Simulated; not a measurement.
# Si_O (−1) in a 54-atom cell of MgO (Fm-3m), part 2 of 2

One charge state (−1) of a substitutional impurity in MgO (Fm-3m), run in a cell of 54 host atoms with 1 O taken out and 1 Si put in.

Plane-wave PAW DFT, r2SCAN; relaxation and single points of a defect supercell at fixed charge in a uniform background.

So far: Starting point; Relaxing the atoms, r2SCAN.

### 3. Single point on the relaxed structure

Level of this step: plane-wave PAW DFT, r2SCAN; single point of a charged defect supercell on the structure relaxed with r2SCAN; PAW set soft_1.

Defect states can disperse in a cell of this size, so the energy is taken again at a 2×2×2 shifted mesh, on the relaxed structure. This run also reports how far each state near the gap is spread, and the spin density at the nuclei.

The sampling is now a 2×2×2 shifted mesh.

Input file qm1_M1.point/input.yaml:

```yaml
crystal:
  checkpoint: "../qm1_M1.relax.run"
  host: checkpoint
total_charge: -1
basis:
  ecutwfc: 500
  xc_grid: 2
hamiltonian:
  xc: r2scan
  pseudopotentials: { kind: paw, paw: { folder: soft_1 } }
kpoints:
  mp_grid: { grid: [2, 2, 2], shift: [0.5, 0.5, 0.5] }
magnetization:
  spin_polarized: true
  initial_magnetization: 1
  spin_locking: { lock_magnetization: hard }
scf:
  occupations: { method: fermi_dirac, width: 0.01 }
  max_iter: 100
output:
  forces: true
  eigenvalues: true
  charged_corrections:
    epsilon: 3.24
    static_epsilon: 10.37
    defect_position: [0.5, 0.5, 0.5]
  eigenstates: { localisation: true }
  populations: true
  efg: {}
checkpoint:
  read: "../qm1_M1.relax.run"
  write: "../qm1_M1.point.run"
  compress: false
  write_wavefunctions: false
  write_every: 100000
```

Run with:

```console
$ dft run input.yaml --threads 4 --pin off --max-ram 15073MiB --backend cpu --events-out ev --progress --plain --runs-dir out
```

Numbers of over 12 decimals in the logs are rounded to 6 here.

Log:

```text
[...]
crystal.checkpoint: the structure is that of <dir>, a `relax` run, at its step 12: its result, under r2scan at a charge of -1 e; 54 atoms read, 0 with a starting moment; crystal.structure_sha256 for this input is
[...]
Crystal: 54 atoms, lattice volume = 502.776 Å³
Basis set: ecut = 500 eV, 12675 PW (Γ), exchange–correlation on 144×144×144 points (8 copies of the dense FFT grid, shifted against one another)
Bands: 270, of which v1, the nominal top of the filled ones, is band 216 counted from 1 (215 counted from 0)
Symmetry: 1 space group operations
[...]
k-points: 4 of 8 (time reversal used)
[...]
Stability of the state it starts from, as read at its close in the collinear treatment: not read, because the mixer in use, unlike msr1, does not test its closes by its own steps (another_mixer); its run was given moments
Starting moments: Σ|m| = 1 μB on 54 of 54 sites; this step starts from the density that it was given
[...]
SCF iter  12: F=-67501.376093 eV  HF=-67501.376093 eV  |F-HF|=1.28e-9  |Δ(HF+E_count)|=   1.65e-8  Δρ=5.43e-7 (↑5.43e-7 ↓5.40e-7)  dr2=3.27e-9  dr2_τ=5.45e-11  dr2_m=2.57e-10  M=1.000 μB ∫|m|=1.217 μB  ethr=7.77e-12  ⟨swp⟩=4.5  Hψ=6042  notcnv=0
SCF 1 converged in 12 iterations: F = -67501.376093 eV  dr2 = 3.27e-9
[...]
this state was not tested for a lower state beside it, because the mixer in use, unlike msr1, does not test its closes by its own steps (another_mixer; see scf.mixing.algorithm and scf.lower_state_search)
SCF converged after 12 iterations
Magnetization: 1.0000 μB (216.0000 up, 215.0000 down)
Absolute magnetization: 1.2133 μB (∫|ρ↑−ρ↓|, with the PAW one-centre terms)
[...]
Per-site moments (μB) at R_I (Å): [(-2.592087289217851e-6, 0.851516), (0.000464798, 0.863679), (0.000607805, 0.841733), [... 51 left out ...]
Free energy (F): -67501.376093 eV
[...]
Internal energy: -67501.376093 eV  (E = F + TS)
E sigma→0 (E₀):  -67501.376093 eV
Fermi energy:    11.968934 (↑ 12.833567, ↓ 11.968934) eV
[...]
--- Forces (eV/Å), atoms counted from 1 ---
  atom   1  Mg     0.00065323     0.00011775    -0.00055021
  atom   2  O      0.00827530    -0.00818636     0.00401562
  [... 21 atoms left out ...]
  atom  24  O      0.01060961    -0.03678948    -0.01179485
  [... 3 atoms left out ...]
  atom  28  Si     0.00013742     0.00036485    -0.00054950
  atom  29  Mg     0.03892567     0.01211841    -0.01348118
  [... 2 atoms left out ...]
  atom  32  O     -0.00998083     0.03694862     0.01167513
  atom  33  Mg     0.01784956     0.00748756     0.01481053
  [... 1 atom left out ...]
  atom  35  Mg     0.01363223    -0.00939810    -0.03682629
  [... 4 atoms left out ...]
  atom  40  O     -0.00715180    -0.03949043     0.01040569
  [... 4 atoms left out ...]
  atom  45  Mg    -0.01278822     0.00933265     0.03593947
  [... 1 atom left out ...]
  atom  47  Mg    -0.01634167    -0.00767978    -0.01625758
  [... 3 atoms left out ...]
  atom  51  Mg    -0.03734098    -0.01151174     0.01230447
  [... 3 atoms left out ...]
  max |Σ_I F_I| component: 3.18e-2 eV/Å
--- PAW observables at the nuclei: V_zz in 10²¹ V/m², potentials from the cell's mean, atoms counted from 1 ---
  [... 46 lines on atoms farther from the defect left out ...]
  atom  24  O  V_zz =    -1.812177   η = 0.6168   by run symmetry: allowed
            electrostatic potential = -624.666497 V   contact ρ = 2153.803150 e/Å³   contact ρ_s (e/Å³): all electrons +0.368752, valence +0.426915
  [... 6 lines on atoms farther from the defect left out ...]
  atom  28  Si V_zz =   +14.220277   η = 0.0041   by run symmetry: allowed
[...]
atom  29  Mg V_zz =    -3.288821   η = 0.0523   by run symmetry: allowed
[...]
atom  32  O  V_zz =    -1.812435   η = 0.6182   by run symmetry: allowed
[...]
atom  33  Mg V_zz =    -3.060886   η = 0.0553   by run symmetry: allowed
[...]
atom  35  Mg V_zz =    -3.300362   η = 0.0524   by run symmetry: allowed
[...]
atom  40  O  V_zz =    -1.827368   η = 0.6134   by run symmetry: allowed
[...]
atom  45  Mg V_zz =    -3.305016   η = 0.0525   by run symmetry: allowed
[...]
atom  47  Mg V_zz =    -3.059055   η = 0.0553   by run symmetry: allowed
[...]
atom  51  Mg V_zz =    -3.292708   η = 0.0526   by run symmetry: allowed
[...]
--- Charged-cell corrections in eV (Makov–Payne, q = -1.000 e, ε = 3.240 of the electrons, 10.370 with the ions) ---
[...]
E_corr1          = +0.807157  (monopole, q²α_M/2εL)
  F Makov-Payne    = n/a  (the rows are of the electrons' constant alone; dft place-levels tells what screens the charge)
[...]
--- Band table (eV; the first three rows and the last of 8) ---
[...]
[... further k-points left out ...]
--- Löwdin populations: 54 sites ---
  site symbol       q [e]    m [muB]
     0     Mg      8.4265    -0.0000
     1      O      7.4298     0.0006
  [... 21 atoms left out ...]
    23      O      7.4191     0.0333
  [... 3 atoms left out ...]
    27     Si      6.2329     0.7999
    28     Mg      8.4486     0.0012
  [... 2 atoms left out ...]
    31      O      7.4191     0.0334
    32     Mg      8.4462     0.0034
  [... 1 atom left out ...]
    34     Mg      8.4486     0.0011
  [... 4 atoms left out ...]
    39      O      7.4193     0.0331
  [... 4 atoms left out ...]
    44     Mg      8.4486     0.0011
  [... 1 atom left out ...]
    46     Mg      8.4462     0.0034
  [... 3 atoms left out ...]
    50     Mg      8.4486     0.0012
  [... 3 atoms left out ...]
  spilling = 0.008654 (of n_electrons = 431.000000)
```

It took 3.1 min on 4 threads of Arm Neoverse V1, shared host; peak memory 3.8 GiB.

Under r2SCAN at a 2×2×2 shifted mesh the largest force component on this structure is 0.07 eV/Å.

States next to the filling edge at the first k-point, on the run's own zero (eigenstates.tsv). The participation number counts the atoms that a state is spread over, of 54; bands count from 0.

```csv
spin,band,energy (eV),occupation,participation,largest share on,share
down,209,7.549,1.00,19.9,O26,0.09
down,210,7.553,1.00,15.9,O44,0.11
down,211,7.679,1.00,26.0,O22,0.06
down,212,7.688,1.00,25.2,O8,0.06
down,213,11.464,1.00,4.8,Si28,0.43
down,214,11.680,1.00,4.7,Si28,0.43
down,215,12.609,0.00,4.7,Si28,0.43
down,216,14.180,0.00,52.2,O6,0.03
down,217,16.002,0.00,52.9,O2,0.03
down,218,16.410,0.00,47.8,Si28,0.04
down,219,16.553,0.00,48.8,Si28,0.04
up,210,7.549,1.00,15.2,O12,0.12
up,211,7.652,1.00,25.9,O22,0.06
up,212,7.681,1.00,23.4,O8,0.07
up,213,10.864,1.00,4.7,Si28,0.43
up,214,11.292,1.00,4.7,Si28,0.43
up,215,11.499,1.00,4.7,Si28,0.43
up,216,14.168,0.00,52.2,O6,0.03
up,217,15.988,0.00,52.9,O2,0.03
up,218,16.369,0.00,45.7,Si28,0.05
up,219,16.475,0.00,38.7,Si28,0.07
up,220,16.500,0.00,44.2,Si28,0.05
```

Under r2SCAN at the first k-point of a 2×2×2 shifted mesh, the highest filled state is spin down, spread over 5 of 54 atoms, and the lowest empty one, 0.93 eV above it, is spin down, spread over 5 of 54 atoms.

Valence electrons by atom (Löwdin), nearest atoms first, with the excess over far atoms of the same element, which can also hold differences between inequivalent host sites (the log counts sites from 0):

```csv
atom,distance from the centre (Å),electrons,excess
Si28,0.01,6.233,-
Mg45,2.27,8.449,0.013
Mg51,2.27,8.449,0.013
Mg33,2.28,8.446,0.010
Mg47,2.28,8.446,0.010
Mg29,2.28,8.449,0.013
Mg35,2.29,8.449,0.013
O32,3.04,7.419,-0.012
```

The largest moments in the atoms' spheres: Si28 0.25, O32 0.04, O24 0.04, O40 0.04, O16 0.04, O22 0.03 μB.

Contact couplings A = (2/3) μ0 ge μB gN μN ρs / (2S h), for each element's most abundant magnetic isotope:

```csv
atom,isotope,distance from the centre (Å),contact spin density (e/Å³),A (MHz)
O32,17O,3.04,0.369,-33.2
O24,17O,3.05,0.369,-33.1
O40,17O,3.04,0.365,-32.8
O16,17O,3.05,0.365,-32.7
O22,17O,3.06,0.305,-27.4
O34,17O,3.06,0.305,-27.4
Mg33,25Mg,2.28,0.426,-17.3
Mg47,25Mg,2.28,0.426,-17.3
Si28,29Si,0.01,0.0957,-12.6
Mg51,25Mg,2.27,0.283,-11.5
```

From the caveats of place-levels on the r2SCAN run of this state at a 2×2×2 shifted mesh, each cut to its opening words:

- charge −1 (1 μB): its alignment with the host at atomic sites is doubtful: the cell is too small to show whether the defect's potential has decayed: take a larger one
- charge −1 (1 μB): flagged: stability check not made

### 4. Summary of results

```json
{"charge": "−1", "total moment": "1.00 μB, locked in the input", "energy gained in the first finished relaxation of this state as set up": "3.30 eV, from the randomly displaced start", "largest displacement from the ideal sites": "0.18 Å", "neighbours of Si28": "Mg 2.28, Mg 2.28, Mg 2.28, Mg 2.28, Mg 2.28, Mg 2.28 Å", "correction by place-levels, image charge and alignment (r2SCAN)": "0.05 eV", "move of Si28 off its site": "0.00 Å", "highest filled state at the first k-point": "spin down, spread over 5 of 54 atoms", "lowest empty state at the first k-point": "0.93 eV above it, spin down, spread over 5 of 54 atoms", "largest contact hyperfine coupling": "-33 MHz (17O, O32)"}
```

What this shows: At charge −1 the cell relaxes by 3.30 eV from its start (a figure that depends in part on that start) in its first finished relaxation; after the last one (r2SCAN) atoms stand up to 0.18 Å from the ideal sites; at the first k-point the highest filled state is spread over 5 of 54 atoms and the lowest empty one lies 0.93 eV above it. place-levels (r2SCAN) holds charge −1 at 1 μB, and puts (0/−1) at 4.02 eV and (−1/−2) at 5.01 eV above the valence top, with a gap of 5.68 eV. The energy fell by 3.301 eV from the randomly displaced start; against the sites as typed, Mg33 ends farthest off, by 0.18 Å, once the mean shift is taken out. Against a neutral run at the same places, place-levels reads the difference in charge as narrow (1.05 Å where it is widest against the cell, wide from 1.26 Å); the carrier so read can be that of either run. Limits: the images are only 8.9 Å apart; r2SCAN makes the gap too small and tends to spread out bound carriers.

[Logs are printed without paths, hosts, clocks, repeated set-up lines and the standing remarks that a program may print on its own settings, such as how far it seeks lower states.]

[Hosts, paths, dates, database ids (printed as entryN), source tags and the programs' standing remarks are cut or masked in the printed files.]

[A defect's name tells the site on which it was built; relaxed atoms can leave that site.]

[For some hosts the program warned that the k-mesh of the response run may be too coarse for force constants and the static dielectric constant; such warnings are not shown here.]
